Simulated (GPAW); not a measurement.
# SrPd2N2 (model structure): what the settings do to the optical spectrum

Aim: to see which settings the spectrum of SrPd2N2 (model structure) depends on, and what each costs. The structure is a model built here, which may or may not match a known phase. It was built so: All P replaced by N in the I4/mmm structure of SrP2Pd2. The cell given below was relaxed beforehand with the unnamed code.

Main program and level: GPAW 26.7.0; DFT, PBE, plane-wave PAW (GPAW data sets), scalar-relativistic, RPA, optical limit.

Most raw output is cut from this account.

### Step 1. Starting point

Symmetry: I4/mmm, No. 139, tetragonal system. Conventional cell: a = 3.913 Å, b = 3.913 Å, c = 10.710 Å, α = 90.00°, β = 90.00°, γ = 90.00°. Nearest to Pd lie 4 Pd at 2.77 Å. Nearest to Sr lie 8 N at 2.83 Å. Nearest to N lie 1 N at 1.20 Å and 4 Sr at 2.83 Å and 4 Pd at 2.85 Å. All P replaced by N in the I4/mmm structure of SrP2Pd2. Farther neighbours and most contacts between anions are not listed.

### Step 2. Ground state

First the ground state: is it a metal or has it a gap?

This step: DFT, PBE, plane-wave PAW (GPAW data sets), scalar-relativistic, ground state (GPAW 26.7.0).

gs.py

```python
from ase import Atoms
from ase.dft.bandgap import bandgap
from gpaw import GPAW, PW, FermiDirac

atoms = Atoms(['Pd', 'Pd', 'Sr', 'N', 'N'],
              cell=[[-1.95626441, 1.95626441, 5.35499149],
                    [1.95626441, -1.95626441, 5.35499149],
                    [1.95626441, 1.95626441, -5.35499149]],
              scaled_positions=[[0.25000000, 0.75000000, 0.50000000],
                                [0.75000000, 0.25000000, 0.50000000],
                                [1.00000000, 1.00000000, 1.00000000],
                                [0.55605682, 0.55605682, 0.00000000],
                                [0.44394318, 0.44394318, 0.00000000]],
              pbc=[True, True, True])
atoms.calc = GPAW(mode=PW(450), xc='PBE', kpts={'size': (8, 8, 8), 'gamma': True},
                  occupations=FermiDirac(0.05), maxiter=150, txt='gs.txt')
print('energy (eV)', atoms.get_potential_energy())
print('Fermi level (eV)', atoms.calc.get_fermi_level())
print('valence electrons', atoms.calc.get_number_of_electrons())
print('gap (eV)', bandgap(atoms.calc, output=None)[0])
print('direct gap (eV)', bandgap(atoms.calc, direct=True, output=None)[0])
atoms.calc.write('gs.gpw')
```

Launch:

```sh
OMP_NUM_THREADS=1 python gs.py
```

The job ended after 1.9 min (1 thread of Arm Neoverse V2, shared host; peak memory 0.26 GiB).

This step gave:

- energy: -23.77 eV
- Fermi energy: 7.314 eV
- electrons: 52

There are states at the Fermi level within the smearing, so the occupations stay smeared and the carriers get a Drude term.

### Step 3. Bands for the response

The response needs many more empty bands than the density does.

This step: DFT, PBE, plane-wave PAW (GPAW data sets), scalar-relativistic, bands at fixed density (GPAW 26.7.0).

nscf.py

```python
from ase.dft.bandgap import bandgap
from gpaw import GPAW, FermiDirac

calc = GPAW('gs.gpw').fixed_density(kpts={'size': (12, 12, 12), 'gamma': True}, nbands=61, convergence={'bands': 55},
                                    occupations=FermiDirac(0.05), txt='nscf.txt')
print('gap (eV)', bandgap(calc, output=None)[0])
print('direct gap (eV)', bandgap(calc, direct=True, output=None)[0])
calc.write('full.gpw', mode='all')
```

Launch:

```sh
OMP_NUM_THREADS=1 python nscf.py
```

Elapsed: 13 min, on 1 thread; peak memory 0.58 GiB.

### Step 4. Dielectric function, RPA

Local fields let the induced charge screen the field inside the cell, which as a rule lowers ε, most along directions where the density is uneven.

This step: DFT, PBE, plane-wave PAW (GPAW data sets), scalar-relativistic, RPA, optical limit (GPAW 26.7.0).

df.py

```python
from gpaw.response.df import DielectricFunction

df = DielectricFunction('full.gpw', frequencies={'type': 'nonlinear', 'domega0': 0.03, 'omega2': 8},
                        ecut=50,
                        eta=0.1,
                        nbands=55,
                        rate=0.05,
                        txt='df.txt')
for direction in ['x', 'z']:
    df.get_dielectric_function(xc='RPA', direction=direction, filename=f'df_{direction}.csv')
```

Launch:

```sh
OMP_NUM_THREADS=1 python df.py
```

Wall time 2.6 min (1 thread); peak memory 0.39 GiB.

The Im ε has structure finer than the step of the table below, so its rows give means over 1 eV, whole bins alone (the curve runs from 0.305 to 22.2 eV). Peaks (eV: height): E ∥ x 2.4: 13.1; E ∥ z 1.6: 20.4.

Sum at mesh points, not converged in k. Table of Im ε by photon energy; means over each step:

| photon energy (eV) | E ∥ x | E ∥ z |
| --- | --- | --- |
| 1 | 25.3 | 19.4 |
| 2 | 10.9 | 15.5 |
| 3 | 7.13 | 9.95 |
| 4 | 3.42 | 6.76 |
| 5 | 2.25 | 3.35 |
| 6 | 2.12 | 2.27 |
| 7 | 1.89 | 3.31 |
| 8 | 1.52 | 2.63 |
| 9 | 1.15 | 1.80 |
| 10 | 1.28 | 1.22 |
| 11 | 1.48 | 1.22 |
| 12 | 2.10 | 1.01 |
| 13 | 1.98 | 0.910 |
| 14 | 1.46 | 0.865 |
| 15 | 0.998 | 1.04 |
| 16 | 0.893 | 1.04 |
| 17 | 0.846 | 0.924 |
| 18 | 0.880 | 1.12 |
| 19 | 0.867 | 0.951 |
| 20 | 0.887 | 0.989 |
| 21 | 0.928 | 1.08 |

### Step 5. A changed input

In this try the input is made faulty on purpose, to show what that does.

df.py

```python
from gpaw.response.df import DielectricFunction

df = DielectricFunction('full.gpw', frequencies={'type': 'nonlinear', 'domega0': 0.03, 'omega2': 8},
                        ecut=50,
                        eta=0.005,
                        nbands=55,
                        rate=0.05,
                        txt='df.txt')
for direction in ['x']:
    df.get_dielectric_function(xc='RPA', direction=direction, filename=f'df_{direction}.csv')
```

Launch:

```sh
OMP_NUM_THREADS=1 python df.py
```

Run time: 2.6 min. Hardware: 1 thread; peak memory 0.39 GiB.

The run finished. A setting was moved off its sound value on purpose, so it serves as a test and not as the result.

The fault put into the input: a broadening far under the mesh's level spacing.

The cure is to go back to the base run's input.

The Im ε has structure finer than the step of the table below, so its rows give means over 0.5 eV, whole bins alone (the curve runs from 0.305 to 22.2 eV). Peaks (eV: height): sound run 2.43: 13.1; this run 0.37: 130, 0.56: 75.2, 0.65: 62.5.

The runs together. The Im ε by photon energy; means over each step:

| photon energy (eV) | sound run | this run |
| --- | --- | --- |
| 1.0 | 21.7 | 21.2 |
| 1.5 | 11.9 | 11.2 |
| 2.0 | 10.3 | 10.0 |
| 2.5 | 11.8 | 13.0 |
| 3.0 | 6.68 | 6.53 |
| 3.5 | 3.85 | 3.41 |
| 4.0 | 3.61 | 3.71 |
| 4.5 | 2.64 | 2.47 |
| 5.0 | 2.28 | 2.22 |
| 5.5 | 2.09 | 2.00 |
| 6.0 | 2.13 | 2.11 |
| 6.5 | 2.08 | 2.13 |
| 7.0 | 1.86 | 1.83 |
| 7.5 | 1.78 | 1.82 |
| 8.0 | 1.47 | 1.40 |
| 8.5 | 1.23 | 1.21 |
| 9.0 | 1.12 | 1.06 |
| 9.5 | 1.22 | 1.21 |
| 10.0 | 1.27 | 1.26 |
| 10.5 | 1.27 | 1.20 |
| 11.0 | 1.54 | 1.60 |
| 11.5 | 1.64 | 1.63 |
| 12.0 | 2.10 | 2.13 |
| 12.5 | 2.43 | 2.61 |
| 13.0 | 1.97 | 1.97 |
| 13.5 | 1.57 | 1.56 |
| 14.0 | 1.52 | 1.57 |
| 14.5 | 1.21 | 1.17 |
| 15.0 | 0.987 | 0.957 |
| 15.5 | 0.912 | 0.881 |
| 16.0 | 0.915 | 0.922 |
| 16.5 | 0.809 | 0.773 |
| 17.0 | 0.834 | 0.813 |
| 17.5 | 0.922 | 0.956 |
| 18.0 | 0.852 | 0.827 |
| 18.5 | 0.892 | 0.901 |
| 19.0 | 0.864 | 0.858 |
| 19.5 | 0.865 | 0.856 |
| 20.0 | 0.899 | 0.910 |
| 20.5 | 0.876 | 0.864 |
| 21.0 | 0.932 | 0.938 |
| 21.5 | 0.956 | 0.964 |

### Step 6. Broadening, 0.02 eV

The broadening is typed; it stands in for lifetimes and for the finite mesh, and it sets peak heights.

Edit df.py of step 5 so:

```diff
@@ -4,3 +4,3 @@
                         ecut=50,
-                        eta=0.005,
+                        eta=0.02,
                         nbands=55,
```

Launch:

```sh
OMP_NUM_THREADS=1 python df.py
```

It took 2.7 min on 1 thread; peak memory 0.39 GiB.

The runs together. Im ε against photon energy; read off at these points:

| photon energy (eV) | base run | broadening, 0.02 eV |
| --- | --- | --- |
| 0.37 | 84.0 | 108 |
| 0.50 | 57.1 | 60.4 |
| 1.00 | 20.9 | 21.4 |
| 1.50 | 11.7 | 11.7 |
| 2.00 | 10.2 | 9.98 |
| 2.43 | 13.1 | 16.2 |
| 2.50 | 12.6 | 14.0 |
| 3.00 | 6.36 | 5.82 |
| 3.50 | 3.76 | 3.62 |
| 4.00 | 3.81 | 4.02 |
| 4.50 | 2.62 | 2.53 |
| 5.00 | 2.36 | 2.45 |
| 5.50 | 2.07 | 2.08 |
| 6.00 | 2.12 | 2.13 |
| 6.50 | 2.13 | 2.32 |
| 7.00 | 1.86 | 1.83 |
| 7.50 | 1.85 | 1.97 |
| 8.00 | 1.45 | 1.41 |
| 8.50 | 1.22 | 1.10 |
| 9.00 | 1.14 | 1.17 |
| 9.50 | 1.20 | 1.10 |
| 10.00 | 1.25 | 1.16 |
| 10.50 | 1.25 | 1.20 |
| 11.00 | 1.62 | 1.71 |
| 11.50 | 1.74 | 1.99 |
| 12.00 | 2.14 | 2.35 |
| 12.26 | 2.57 | 2.85 |
| 12.50 | 2.44 | 2.57 |
| 13.00 | 1.98 | 2.00 |
| 13.50 | 1.59 | 1.55 |
| 14.00 | 1.59 | 1.75 |
| 14.50 | 1.16 | 1.11 |
| 15.00 | 0.976 | 0.945 |
| 15.50 | 0.900 | 0.864 |
| 16.00 | 0.919 | 0.919 |
| 16.50 | 0.797 | 0.761 |
| 17.00 | 0.840 | 0.842 |
| 17.50 | 0.958 | 1.01 |
| 18.00 | 0.830 | 0.791 |
| 18.50 | 0.902 | 0.924 |
| 19.00 | 0.865 | 0.870 |
| 19.50 | 0.847 | 0.814 |
| 20.00 | 0.897 | 0.890 |
| 20.50 | 0.867 | 0.852 |
| 21.00 | 0.931 | 0.933 |
| 21.50 | 0.953 | 0.956 |
| 22.00 | 0.957 | 0.970 |

The Im ε (base run) has a distinct peak at 2.43 eV. 

### Step 7. Coarser mesh, 8×8×8

The spectrum is a sum over the zone, so the mesh is the first thing to converge.

This step: DFT, PBE, plane-wave PAW (GPAW data sets), scalar-relativistic, bands at fixed density (GPAW 26.7.0).

Edit nscf.py of step 3 so:

```diff
@@ -3,3 +3,3 @@
 
-calc = GPAW('gs.gpw').fixed_density(kpts={'size': (12, 12, 12), 'gamma': True}, nbands=61, convergence={'bands': 55},
+calc = GPAW('gs.gpw').fixed_density(kpts={'size': (8, 8, 8), 'gamma': True}, nbands=61, convergence={'bands': 55},
                                     occupations=FermiDirac(0.05), txt='nscf.txt')
```

Launch:

```sh
OMP_NUM_THREADS=1 python nscf.py
```

The job ended after 4.9 min (1 thread; peak memory 0.33 GiB).

### Step 8. Dielectric function on the coarser mesh, 8×8×8

A change of the response mesh tests the sum over the zone.

This step: DFT, PBE, plane-wave PAW (GPAW data sets), scalar-relativistic, RPA, optical limit (GPAW 26.7.0).

Edit df.py of step 6 so:

```diff
@@ -4,3 +4,3 @@
                         ecut=50,
-                        eta=0.02,
+                        eta=0.1,
                         nbands=55,
```

Launch:

```sh
OMP_NUM_THREADS=1 python df.py
```

Elapsed: 61 s, on 1 thread; peak memory 0.37 GiB.

The sum runs over mesh points 0.28 Å⁻¹ apart with no interpolation, so peaks are partly noise of the mesh, and the Drude plasma energy, a sum over the Fermi surface, isn't converged.

The runs together. Table of Im ε by photon energy; read off at these points:

| photon energy (eV) | base run | dielectric function on the coarser mesh, 8×8×8 |
| --- | --- | --- |
| 0.50 | 57.1 | 75.2 |
| 1.00 | 20.9 | 23.9 |
| 1.50 | 11.7 | 12.2 |
| 2.00 | 10.2 | 10.8 |
| 2.43 | 13.1 | 12.9 |
| 2.50 | 12.6 | 13.2 |
| 3.00 | 6.36 | 6.74 |
| 3.50 | 3.76 | 3.82 |
| 4.00 | 3.81 | 3.87 |
| 4.50 | 2.62 | 2.47 |
| 5.00 | 2.36 | 2.33 |
| 5.50 | 2.07 | 2.17 |
| 6.00 | 2.12 | 2.11 |
| 6.50 | 2.13 | 2.12 |
| 7.00 | 1.86 | 1.79 |
| 7.50 | 1.85 | 1.98 |
| 8.00 | 1.45 | 1.43 |
| 8.50 | 1.22 | 1.18 |
| 9.00 | 1.14 | 1.13 |
| 9.50 | 1.20 | 1.28 |
| 10.00 | 1.25 | 1.20 |
| 10.50 | 1.25 | 1.37 |
| 11.00 | 1.62 | 1.55 |
| 11.50 | 1.74 | 1.79 |
| 12.00 | 2.14 | 1.91 |
| 12.26 | 2.57 | 2.44 |
| 12.50 | 2.44 | 2.75 |
| 13.00 | 1.98 | 2.00 |
| 13.50 | 1.59 | 1.52 |
| 14.00 | 1.59 | 1.51 |
| 14.50 | 1.16 | 1.22 |
| 15.00 | 0.976 | 1.02 |
| 15.50 | 0.900 | 0.880 |
| 16.00 | 0.919 | 0.926 |
| 16.50 | 0.797 | 0.771 |
| 17.00 | 0.840 | 0.865 |
| 17.50 | 0.958 | 0.885 |
| 18.00 | 0.830 | 0.886 |
| 18.50 | 0.902 | 0.896 |
| 19.00 | 0.865 | 0.868 |
| 19.50 | 0.847 | 0.911 |
| 20.00 | 0.897 | 0.900 |
| 20.50 | 0.867 | 0.877 |
| 21.00 | 0.931 | 0.906 |
| 21.50 | 0.953 | 0.936 |
| 22.00 | 0.957 | 1.01 |

### Step 9. Results

In words: The carriers' damping of 0.05 eV is typed, not computed; it shapes the response at the lowest energies. The curves end at 22 eV, about where the summed bands run out. In this version of GPAW the matrix elements of the optical limit are incomplete, which can lower ε − 1 by up to a tenth where first-row anions or d states rule, and shift it by more in d metals. GPAW's carrier term has the form −ωp²/(ω + i·rate)², which damps like twice the rate and fails at low energy, so the curves leave the lowest energies out. In the base run the sum runs over mesh points 0.19 Å⁻¹ apart with no interpolation, so peaks are partly noise of the mesh, and the Drude plasma energy, a sum over the Fermi surface, isn't converged.

[Machine, clock and banner lines and Python warnings are left out of the logs.]

[Logs are printed without paths, hosts, clocks, repeated set-up lines and the standing remarks that a program may print on its own settings, such as how far it seeks lower states.]

[Hosts, paths, dates, database ids (printed as entryN), source tags and the programs' standing remarks are cut or masked in the printed files.]
